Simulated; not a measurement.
# Magnetic state of FeO (Wuestite) from several starts

Wanted: the moments of FeO (Wuestite) and the energy of each order that was tried.

Calculated with an electronic-structure code; PBEsol with U = 4.5 eV on Fe d; plane-wave spin-polarised DFT, collinear, PAW, self-consistent single point; PAW set soft_1.

## 1. Starting point

It takes space group R-3m (No. 166, trigonal). Conventional cell: a = 3.038 Å, b = 3.038 Å, c = 7.559 Å, α = 90.00°, β = 90.00°, γ = 120.00°. Nearest to Fe lie 6 O at 2.16 Å. Nearest to O lie 6 Fe at 2.16 Å. Farther neighbours and most contacts between anions are not listed.

## 2. Run 1 (ferro +)

The density is converged from the given moments; the state reached depends on that start.

All moments start parallel, the simplest order.

File input.yaml:

```yaml
crystal:
  lattice:
    - [1.5188209023, 0.8768916568, 2.5195772846]
    - [-1.5188209023, 0.8768916568, 2.5195772846]
    - [0.0, -1.7537833135, 2.5195772846]
  atoms:
    - { symbol: Fe, position: [0.0, 0.0, 0.0], spin: 4.0 }
    - { symbol: O, position: [0.5, 0.5, 0.5] }
magnetization:
  spin_polarized: true
kpoints:
  mp_grid: { grid: [12, 12, 12] }
hamiltonian:
  xc: pbesol
  hubbard:
    sites: [{ species: Fe, l: d, u_eff: 4.5 }]
    projectors: ortho-atomic
  pseudopotentials: { kind: paw, paw: { folder: soft_1 }, xc_functional: pbe }
scf:
  occupations: { method: fermi_dirac, width: 0.05 }
checkpoint:
  write: ground.run
  compress: false
  write_wavefunctions: false
  write_every: 100000
```

Command:

```sh
$ dft run input.yaml --threads 4 --pin off --max-ram 8192MiB --backend cpu --events-out ev --progress --plain --runs-dir out
```

Numbers of over 12 decimals in the logs are rounded to 6 here.

What it wrote:

```text
Engine: dft, x86_64-unknown-linux-gnu
Pseudopotentials: kind: paw
Pseudopotential: Fe, paw, valence charge 16, recommended cutoff 420 eV (normal), soft_1/Fe.paw
Pseudopotential: O, paw, valence charge 6, recommended cutoff 420 eV (normal), soft_1/O.paw
Functional definition: PBEsol
  exchange = pbesol_x
  correlation = pbesol_c
Crystal: 2 atoms, lattice volume = 20.134 Å³
Basis set: ecut = 420 eV, 399 PW (Γ)
Bands: 17, of which v1, the nominal top of the filled ones, is band 11 counted from 1 (10 counted from 0)
Symmetry: 12 space group operations
Space group: R-3m (ITA 166), of the structure as read, at distance tolerance 2.7e-5 Å
Magnetic group: BNS 166.97 (UNI 1327), of the structure as read, at distance tolerance 2.7e-5 Å
k-points: 189 of 1728
Non-local potential: Fe, projectors of the file, l = 0: 3, l = 1: 2, l = 2: 3, l = 3: 1
Non-local potential: O, projectors of the file, l = 0: 2, l = 1: 2, l = 2: 1
PAW form: soft (Blöchl's): semilocal exchange-correlation on the pseudo side does not see the compensation charge
PAW frozen core: Fe, regenerated for the run's functional, and the local potential with it (the file was generated under x = pbe(κ = 0.804, μ = 0.219515), c = pbe(β = 0.066725))
PAW frozen core: O, regenerated for the run's functional, and the local potential with it (the file was generated under x = pbe(κ = 0.804, μ = 0.219515), c = pbe(β = 0.066725))
PAW one-centre angular grid: Fe, 590 points (default); XC on 64 Gauss nodes
PAW one-centre angular grid: O, 110 points (default); XC on 64 Gauss nodes
Initial density: superposition of atomic densities (chi_scale 0.1, normalization cell, long waves kept (reshape's long-wave potential 0.00 eV rms))
Starting moments: Σ|m| = 4 μB on 1 of 2 sites
Initial wavefunctions: pseudopotential atomic-orbital guess
Functional: x = pbesol(κ = 0.804, μ = 0.123457), c = pbesol(β = 0.046)
SCF iter   1: F=—  HF=-5006.993491 eV  |F-HF|=—  |Δ(HF+E_count)|=         —  Δρ=1.09e-1 (↑5.66e-2 ↓1.09e-1)  dr2=4.17e0  dr2_m=2.35e-1  M=4.000 μB ∫|m|=4.000 μB  β_m=0.30  ethr=3.10e-3  ⟨swp⟩=4.4  Hψ=26793  notcnv=0
preconditioner: auto → none  [metal: Δε(μ)=0.005 eV  Ē_g=14.326 eV  σ=0.050 eV  W_gap=0.03  n_scr=8 (ndim 8)  ℏωp=31.0 eV  f_vac=0.000  D(μ)=1.99/eV (n_scr^D=26)  sad-step TF]
SCF iter   2: F=—  HF=-5006.416463 eV  |F-HF|=—  |Δ(HF+E_count)|=   5.77e-1  Δρ=3.18e-2 (↑3.08e-2 ↓3.18e-2)  dr2=3.69e-1  dr2_m=6.95e-2  M=4.001 μB ∫|m|=4.002 μB  β_m=1.00  ethr=3.10e-3  ⟨swp⟩=2.9  Hψ=15027  notcnv=0  defer=172
SCF iter   3: F=—  HF=-5006.549928 eV  |F-HF|=—  |Δ(HF+E_count)|=   1.33e-1  Δρ=1.57e-2 (↑1.57e-2 ↓1.02e-2)  dr2=4.63e-2  dr2_m=6.77e-3  M=4.010 μB ∫|m|=4.018 μB  β_m=1.00  ethr=1.68e-3  ⟨swp⟩=2.1  Hψ=11103  notcnv=0  defer=170
SCF iter   4: F=—  HF=-5006.616842 eV  |F-HF|=—  |Δ(HF+E_count)|=   6.69e-2  Δρ=5.08e-3 (↑4.97e-3 ↓5.08e-3)  dr2=4.23e-3  dr2_m=5.54e-4  M=4.013 μB ∫|m|=4.025 μB  β_m=1.00  ethr=2.10e-4  ⟨swp⟩=2.5  Hψ=10939  notcnv=0  defer=169
SCF iter   5: F=—  HF=-5006.660887 eV  |F-HF|=—  |Δ(HF+E_count)|=   4.40e-2  Δρ=1.77e-3 (↑8.32e-4 ↓1.77e-3)  dr2=8.44e-4  dr2_m=7.61e-5  M=4.011 μB ∫|m|=4.024 μB  β_m=0.30  ethr=1.92e-5  ⟨swp⟩=2.2  Hψ=12350  notcnv=0  defer=169
Mixer restart at iter 5: flushing history
spin-set hold released at iteration 5 (site moments contracting): the magnetisation degrees of freedom join the quasi-Newton model from the next iteration; the mixer history was flushed
SCF iter   6: F=—  HF=-5006.679857 eV  |F-HF|=—  |Δ(HF+E_count)|=   1.90e-2  Δρ=2.37e-3 (↑6.80e-4 ↓2.37e-3)  dr2=5.26e-4  dr2_m=2.24e-4  M=4.009 μB ∫|m|=4.023 μB  β_m=0.65  ethr=3.83e-6  ⟨swp⟩=1.5  Hψ=7509  notcnv=0  defer=169
SCF iter   7: F=—  HF=-5006.712322 eV  |F-HF|=—  |Δ(HF+E_count)|=   3.25e-2  Δρ=8.22e-3 (↑8.91e-4 ↓8.22e-3)  dr2=3.49e-3  dr2_m=3.22e-3  M=4.003 μB ∫|m|=4.019 μB  β_m=0.82  ethr=2.39e-6  ⟨swp⟩=2.0  Hψ=12171  notcnv=0  defer=169
SCF iter   8: F=—  HF=-5006.732255 eV  |F-HF|=—  |Δ(HF+E_count)|=   1.99e-2  Δρ=1.09e-2 (↑4.79e-4 ↓1.09e-2)  dr2=5.20e-3  dr2_m=5.75e-3  M=4.002 μB ∫|m|=4.016 μB  β_m=0.69  ethr=2.39e-6  ⟨swp⟩=2.1  Hψ=12461  notcnv=0  defer=166
SCF iter   9: F=—  HF=-5006.702429 eV  |F-HF|=—  |Δ(HF+E_count)|=   2.98e-2  Δρ=4.62e-3 (↑5.44e-4 ↓4.62e-3)  dr2=1.15e-3  dr2_m=1.02e-3  M=4.003 μB ∫|m|=4.018 μB  β_m=0.96  ethr=2.39e-6  ⟨swp⟩=2.0  Hψ=12339  notcnv=0  defer=167
[...]
SCF 1 converged in 15 iterations: F = -5006.698709 eV  dr2 = 7.83e-9
  greatest PAW one-centre occupation: 1.003 electrons in one spin orbital (limit 2), on the Fe atom at site 0 (counted from 0), in its partial waves of l = 1
Following the negative reading down, search 1: the free energy F (with its fill's electron-count term) along its direction. At the converged state itself: F - F(close) = -1.646e-10 eV
  point 1 (+, 4.0e-4 eV away): F - F(close) = -1.249e-3 eV
  point 2 (+, 1.6e-3 eV away): F - F(close) = -5.279e-3 eV
  point 3 (+, 6.4e-3 eV away): F - F(close) = -2.322e-2 eV
  point 4 (+, 2.6e-2 eV away): F - F(close) = -9.950e-2 eV
  point 5 (+, 1.0e-1 eV away): F - F(close) = -3.433e-1 eV
  point 6 (+, 4.1e-1 eV away): F - F(close) = -6.318e-1 eV
  point 7 (+, 1.6e0 eV away): F - F(close) = -7.230e-1 eV
  point 8 (+, 6.6e0 eV away): F - F(close) = -6.685e-1 eV
  point 9 (-, 1.0e-1 eV away): F - F(close) = -1.097e-1 eV
  point 10 (-, 4.1e-1 eV away): F - F(close) = -1.453e-1 eV
  point 11 (-, 1.6e0 eV away): F - F(close) = -1.256e-1 eV
Initial density: handed on by an earlier stage of this run
Starting moments: Σ|m| = 4 μB on 1 of 2 sites; this step starts from the density that it was given
Initial wavefunctions: those handed on with the density
[...]
preconditioner: auto → none  [insulator: Δε(μ)=0.733 eV  Ē_g=14.732 eV  σ=0.050 eV  W_gap=1.00  n_scr=8 (ndim 8)  ℏωp=31.0 eV  f_vac=0.000  D(μ)=0.00/eV (n_scr^D=0)  ε∞_Penn≈5.4]
SCF iter   2: F=—  HF=-5007.449398 eV  |F-HF|=—  |Δ(HF+E_count)|=   3.31e-2  Δρ=4.93e-3 (↑4.93e-3 ↓1.75e-3)  dr2=4.79e-3  dr2_m=8.03e-4  M=4.000 μB ∫|m|=4.006 μB  β_m=0.32  ethr=3.75e-4  ⟨swp⟩=2.9  Hψ=12255  notcnv=0
SCF iter   3: F=—  HF=-5007.448183 eV  |F-HF|=—  |Δ(HF+E_count)|=   1.21e-3  Δρ=1.69e-3 (↑1.69e-3 ↓1.39e-3)  dr2=1.87e-4  dr2_m=3.85e-4  M=4.000 μB ∫|m|=4.006 μB  β_m=0.34  ethr=2.18e-5  ⟨swp⟩=2.9  Hψ=13811  notcnv=0  defer=293
SCF iter   4: F=—  HF=-5007.448340 eV  |F-HF|=—  |Δ(HF+E_count)|=   1.57e-4  Δρ=1.06e-3 (↑9.40e-4 ↓1.06e-3)  dr2=4.81e-6  dr2_m=1.82e-4  M=4.000 μB ∫|m|=4.006 μB  β_m=0.67  ethr=8.52e-7  ⟨swp⟩=2.0  Hψ=9054  notcnv=0  defer=293
SCF iter   5: F=—  HF=-5007.448557 eV  |F-HF|=—  |Δ(HF+E_count)|=   2.17e-4  Δρ=1.15e-4 (↑8.84e-5 ↓1.15e-4)  dr2=1.51e-7  dr2_m=1.86e-6  M=4.000 μB ∫|m|=4.005 μB  β_m=0.83  ethr=2.18e-8  ⟨swp⟩=2.5  Hψ=10664  notcnv=0  defer=293
SCF iter   6: F=—  HF=-5007.448558 eV  |F-HF|=—  |Δ(HF+E_count)|=   9.79e-7  Δρ=3.69e-5 (↑2.11e-5 ↓3.69e-5)  dr2=4.80e-8  dr2_m=1.52e-7  M=4.000 μB ∫|m|=4.005 μB  β_m=0.92  ethr=4.55e-10  ⟨swp⟩=5.1  Hψ=23163  notcnv=0
SCF iter   7: F=-5007.448558 eV  HF=-5007.448558 eV  |F-HF|=2.25e-10  |Δ(HF+E_count)|=   6.87e-8  Δρ=1.54e-6 (↑6.30e-7 ↓1.54e-6)  dr2=3.23e-10  dr2_m=1.30e-10  M=4.000 μB ∫|m|=4.005 μB  ethr=2.18e-10  ⟨swp⟩=3.0  Hψ=15143  notcnv=0
SCF 2 converged in 7 iterations: F = -5007.448558 eV  dr2 = 3.23e-10
The result is that of the SCF that stage 1 started: 0.75 eV lower in free energy than the state whose close was followed first; 15 iterations were spent on what was left
Symmetry: 4 space group operations
k-points: 476 of 1728
Initial density: read from a saved state, or passed on in memory by an earlier SCF of this step, an earlier step, the calling program or the single point that the run made first
Initial wavefunctions: those read from a saved state, or passed on in memory by an earlier step or the calling program
iter 1 solved again at ethr=1.55e-12 eV; its pass at ethr=4.55e-6 eV (dr2=3.41e-10 eV) is discarded
SCF iter   1: F=—  HF=-5007.448558 eV  |F-HF|=—  |Δ(HF+E_count)|=         —  Δρ=1.59e-6 (↑6.55e-7 ↓1.59e-6)  dr2=3.41e-10  dr2_m=1.42e-10  M=4.000 μB ∫|m|=4.005 μB  ethr=1.55e-12  ⟨swp⟩=1.0  Hψ=96211  notcnv=0
preconditioner: auto → none  [insulator: Δε(μ)=0.888 eV  Ē_g=14.757 eV  σ=0.050 eV  W_gap=1.00  n_scr=8 (ndim 8)  ℏωp=31.0 eV  f_vac=0.000  D(μ)=0.00/eV (n_scr^D=0)  ε∞_Penn≈5.4]
SCF iter   2: F=—  HF=-5007.448558 eV  |F-HF|=—  |Δ(HF+E_count)|=   2.29e-7  Δρ=5.04e-5 (↑5.04e-5 ↓4.95e-5)  dr2=1.18e-6  dr2_m=2.92e-8  M=4.000 μB ∫|m|=4.005 μB  ethr=4.55e-6  ⟨swp⟩=1.5  Hψ=74317  notcnv=0
SCF iter   3: F=-5007.448558 eV  HF=-5007.448558 eV  |F-HF|=2.52e-9  |Δ(HF+E_count)|=   2.31e-7  Δρ=2.59e-6 (↑2.59e-6 ↓1.78e-6)  dr2=2.49e-9  dr2_m=5.88e-11  M=4.000 μB ∫|m|=4.005 μB  ethr=4.55e-10  ⟨swp⟩=1.5  Hψ=42792  notcnv=0
an SCF along what the orbitals of the run's state read of its open shells (or to have them read: on a GPU, or by another smearing), with 8 of the crystal's symmetry operations given up (476 k-points in place of 189), reached no lower state that the run goes on to. This is no proof of a minimum
SCF converged after 7 iterations
Magnetization: 4.0000 μB (13.0000 up, 9.0000 down)
Absolute magnetization: 4.0043 μB (∫|ρ↑−ρ↓|, with the PAW one-centre terms)
Spin contamination: 0.0055 ħ² per cell (⟨S²⟩ above its minimum at these occupations)
Per-site moments (μB) at R_I (Å): [(3.485337, 0.890735), (0.197444, 0.890735)]
Free energy (F): -5007.448558 eV
Harris-Foulkes:  -5007.448558 eV  (|F-HF|=2.25e-10)
Internal energy: -5007.448558 eV  (E = F + TS)
E sigma→0 (E₀):  -5007.448558 eV
Entropy (-TS):   -0.000000 eV (-0.000 meV/atom)
Fermi energy:    13.857982 eV
--- Per-component energies (eV) ---
  E_band       = -282.878808
  E_kinetic    = 489.634449
  E_local      = -2650.823032  (includes V_loc(G=0)·N_el)
  E_nonlocal   = 353.847622
  E_hartree    = 1067.872188
  E_xc         = -177.188850
  E_vxc        = -227.967738  (∫ρ·V_xc dr)
  E_hubbard    = 0.748332  (on-site DFT+U / exact-exchange correction)
  E_vhub       = -12.627300  (the Hubbard potential's part of the band-sum identity)
  E_paw        = -1510.884224  (= ΣΔE_a)
  E_vpaw       = -370.687281  (= ΣTr[D̂ρ^β])
  E_aug_tail   = -0.000100  (compensation charges beyond the density's cutoff)
  E_ewald      = -2580.869431
  E_core_change = 0.214490  (= ΣΔE_core)
  E_smearing   = -0.000000  (= −TS)
  E_closure    = 0.000000  (closes the sum)
  Σ components = -5007.448558   (vs F -5007.448558, Δ=0.00e0)
--- Band table (eV; the first three rows and the last of 378) ---
  k-point 0 ↑: bands = [... 7 lower, 8.4213, 8.4213, 9.0799, 10.7256, 10.8575, 10.8575, 14.2286, 29.0957, ... 2 higher]
  k-point 1 ↑: bands = [... 7 lower, 8.1879, 8.2233, 9.0848, 10.4439, 11.0315, 11.1212, 14.7729, 28.0273, ... 2 higher]
  k-point 2 ↑: bands = [... 7 lower, 7.7035, 7.7266, 9.1560, 9.9080, 11.6341, 11.6942, 15.8665, 26.2456, ... 2 higher]
  k-point 188 ↓: bands = [... 7 lower, 9.7691, 13.1105, 16.8002, 16.8002, 18.4580, 18.4580, 18.9790, 23.6097, ... 2 higher]
Occupation matrices written to <dir>
```

Run time: 23 s. Hardware: 4 threads of Intel Xeon 6975P-C (Granite Rapids), shared host; peak memory 1.1 GiB.

The column dr2 measures how far the density is from self-consistency, as an energy; F and HF (Harris–Foulkes) agree once it is small.

Site moment by atom:

| atom | site moment (μB) |
| --- | --- |
| Fe1 | 3.49 |
| O2 | 0.20 |

The run ends ferromagnetic, with moments up to 3.49 μB.

## 3. Order 2, typed as antiferro q=(0,1/2,1/2) +−

Wavevectors q are in fractions of the reciprocal vectors of the first cell as typed.

Opposed moments come next; the k mesh has the same density, so that energies compare.

The shells start from the occupation matrices of the lowest run so far, in the hope that the orders share one orbital state.

This order needs a doubled cell of 4 atoms.

File input.yaml:

```yaml
crystal:
  lattice:
    - [1.5188209023, 0.8768916568, 2.5195772846]
    - [-3.0376418046, 1.7537833136, 5.0391545692]
    - [-1.5188209023, -0.8768916567, 5.0391545692]
  atoms:
    - { symbol: Fe, position: [0.0, 0.0, 0.0], spin: 4.0 }
    - { symbol: Fe, position: [0.0, 0.5, 0.0], spin: -4.0 }
    - { symbol: O, position: [0.5, 0.0, 0.5] }
    - { symbol: O, position: [0.5, 0.5, 0.5] }
magnetization:
  spin_polarized: true
kpoints:
  mp_grid: { grid: [12, 6, 12] }
hamiltonian:
  xc: pbesol
  hubbard:
    occupation_matrices:
      a0_more:
        matrix:
          - [0.9974, 0.0, 0.0, 0.0, 0.0]
          - [0.0, 0.9966, 0.0, 0.0, -0.0009]
          - [0.0, 0.0, 0.9966, -0.0009, 0.0]
          - [0.0, 0.0, -0.0009, 0.9975, 0.0]
          - [0.0, -0.0009, 0.0, 0.0, 0.9975]
      a0_less:
        matrix:
          - [0.9685, 0.0, 0.0, 0.0, 0.0]
          - [0.0, 0.0856, 0.0, 0.0, 0.0337]
          - [0.0, 0.0, 0.0856, 0.0337, 0.0]
          - [0.0, 0.0, 0.0337, 0.0748, 0.0]
          - [0.0, 0.0337, 0.0, 0.0, 0.0748]
    sites:
      - { site: 0, l: d, u_eff: 4.5, starting_ns: [{ spin: up, occupation_matrix: a0_more }, { spin: down, occupation_matrix: a0_less }] }
      - { site: 1, l: d, u_eff: 4.5, starting_ns: [{ spin: up, occupation_matrix: a0_less }, { spin: down, occupation_matrix: a0_more }] }
    projectors: ortho-atomic
  pseudopotentials: { kind: paw, paw: { folder: soft_1 }, xc_functional: pbe }
scf:
  occupations: { method: fermi_dirac, width: 0.05 }
  lower_state_search: "off"
checkpoint:
  write: ground.run
  compress: false
  write_wavefunctions: false
  write_every: 100000
```

What it wrote:

```text
basis.fft_grid_basis auto: the FFT boxes are laid along the combinations [[1, 0, 0], [0, 1, -1], [-1, 0, 1]] of the cell's own vectors, 3.070, 3.038 and 4.319 Å long. The dense box has 24×24×30 points. Along the cell's own vectors, as sized, it would have 24×45×36, 2.25 times as many. basis.fft_grid_basis: typed keeps the cell's own vectors: state it where this run's energies or levels are differenced outside the engine with another run's, or held beside a run that keeps those vectors.
[...]
Crystal: 4 atoms, lattice volume = 40.268 Å³
Basis set: ecut = 420 eV, 787 PW (Γ), FFT grids on a1, a2−a3, −a1+a3
Bands: 32, of which v1, the nominal top of the filled ones, is band 22 counted from 1 (21 counted from 0)
Symmetry: 4 space group operations
[...]
k-points: 260 of 864
[...]
Starting moments: Σ|m| = 8 μB on 2 of 4 sites
Starting magnetic order: antiferromagnet; a translation exchanges its spin sublattices: spin-degenerate at every k-point
[...]
SCF iter   1: F=—  HF=-10015.943072 eV  |F-HF|=—  |Δ(HF+E_count)|=         —  Δρ=1.01e-1 (↑1.01e-1 ↓1.01e-1)  dr2=8.79e0  dr2_m=8.37e-1  M=0.000 μB ∫|m|=7.378 μB  β_m=0.30  ethr=3.10e-3  ⟨swp⟩=5.1  Hψ=29609  notcnv=0  defer=66
[...]
SCF iter  46: F=-10014.872517 eV  HF=-10014.872517 eV  |F-HF|=2.32e-8  |Δ(HF+E_count)|=   9.21e-8  Δρ=8.31e-6 (↑8.31e-6 ↓8.31e-6)  dr2=2.29e-8  dr2_m=1.07e-8  M=0.000 μB ∫|m|=7.653 μB  ethr=8.99e-11  ⟨swp⟩=1.0  Hψ=22217  notcnv=0
SCF 1 converged in 46 iterations: F = -10014.872517 eV  dr2 = 2.29e-8
[...]
SCF converged after 46 iterations
Magnetization: 0.0000 μB (22.0000 up, 22.0000 down)
Absolute magnetization: 7.6527 μB (∫|ρ↑−ρ↓|, with the PAW one-centre terms)
[...]
Per-site moments (μB) at R_I (Å): [(3.462407, 0.890735), (-3.462407, 0.890735), (-0.048383, 0.890735), (0.048383, 0.890735)]
Free energy (F): -10014.872517 eV
[...]
Internal energy: -10014.872517 eV  (E = F + TS)
E sigma→0 (E₀):  -10014.872517 eV
Entropy (-TS):   -0.000000 eV (-0.000 meV/atom)
Fermi energy:    14.117507 eV
[...]
--- Specified on-site occupations, and those of the state reported ---
  electrons in the specified blocks: 12.5498 specified, 12.5498 found
  site 0 (l=d) ↓: largest change of an orbital's occupation 0.3281; electrons 1.2893 specified, 1.2937 found; spectral distance 0.0194
  site 1 (l=d) ↑: largest change of an orbital's occupation 0.3281; electrons 1.2893 specified, 1.2937 found; spectral distance 0.0194
[...]
Occupation matrices written to <dir>
```

Elapsed: 16 s, on 4 threads; peak memory 0.77 GiB.

Site moment by atom:

| atom | site moment (μB) |
| --- | --- |
| Fe1 | 3.46 |
| Fe2 | -3.46 |
| O3 | -0.05 |
| O4 | 0.05 |

The run ends antiferromagnetic, with moments up to 3.46 μB, 6.15 meV an atom above the first run in free energy.

## 4. Order 3, typed as antiferro q=(1/2,1/2,1/2) +−

The density is converged from the given moments; the state reached depends on that start.

To compare like with like, the orbital state of the lowest run so far is carried over.

This order needs a doubled cell of 4 atoms.

This run holds the same structure in another cell (a 3.070 → 6.140 Å, b 6.140 → 5.336 Å, α 29.7 → 33.1°, β 54.0 → 29.7°, γ 59.3 → 29.7°).

input.yaml, the sections that differ from step 3:

```yaml
crystal:
  lattice:
    - [3.0376418046, 1.7537833136, 5.0391545692]
    - [0.0, 1.7537833136, 5.0391545692]
    - [1.5188209023, -0.8768916567, 5.0391545692]
  atoms:
    - { symbol: Fe, position: [0.0, 0.0, 0.0], spin: 4.0 }
    - { symbol: Fe, position: [0.5, 0.0, 0.0], spin: -4.0 }
    - { symbol: O, position: [0.75, 0.5, 0.5] }
    - { symbol: O, position: [0.25, 0.5, 0.5] }
kpoints:
  mp_grid: { grid: [6, 12, 12] }
# magnetization, hamiltonian, scf, checkpoint: as in step 3
```

What it wrote:

```text
[...]
Crystal: 4 atoms, lattice volume = 40.268 Å³
Basis set: ecut = 420 eV, 791 PW (Γ), FFT grids on a1−a3, a2−a3, a3
Bands: 32, of which v1, the nominal top of the filled ones, is band 22 counted from 1 (21 counted from 0)
Symmetry: 12 space group operations
[...]
k-points: 98 of 864
[...]
Starting moments: Σ|m| = 8 μB on 2 of 4 sites
[...]
Free energy (F): -10014.993043 eV
[...]
Internal energy: -10014.993043 eV  (E = F + TS)
E sigma→0 (E₀):  -10014.993043 eV
Fermi energy:    13.812647 eV
[...]
--- Specified on-site occupations, and those of the state reported ---
  electrons in the specified blocks: 12.5498 specified, 12.6028 found
[...]
Occupation matrices written to <dir>
[key lines of the parts left out:]
SCF converged after 13 iterations
Magnetization: 0.0000 μB (22.0000 up, 22.0000 down)
```

Elapsed: 2.1 s, on 4 threads; peak memory 0.52 GiB; 7.1 s of CPU time.

Site moment by atom:

| atom | site moment (μB) |
| --- | --- |
| Fe1 | 3.43 |
| Fe2 | -3.43 |
| O3 | 0.00 |
| O4 | 0.00 |

The run ends antiferromagnetic, with moments up to 3.43 μB, 24.0 meV an atom below the first run in free energy.

(Continued in part 2 of 2.)

[Logs and program files are shortened in this print: banners, set-up blocks, solver, clock and traceback lines can be left out without a mark of their own.]

[Logs are printed without paths, hosts, clocks, repeated set-up lines and the standing remarks that a program may print on its own settings, such as how far it seeks lower states.]

[Hosts, paths, dates, database ids (printed as entryN), source tags and the programs' standing remarks are cut or masked in the printed files.]

[Where a cell is said to come from a database of computed structures, the database is the Materials Project.]
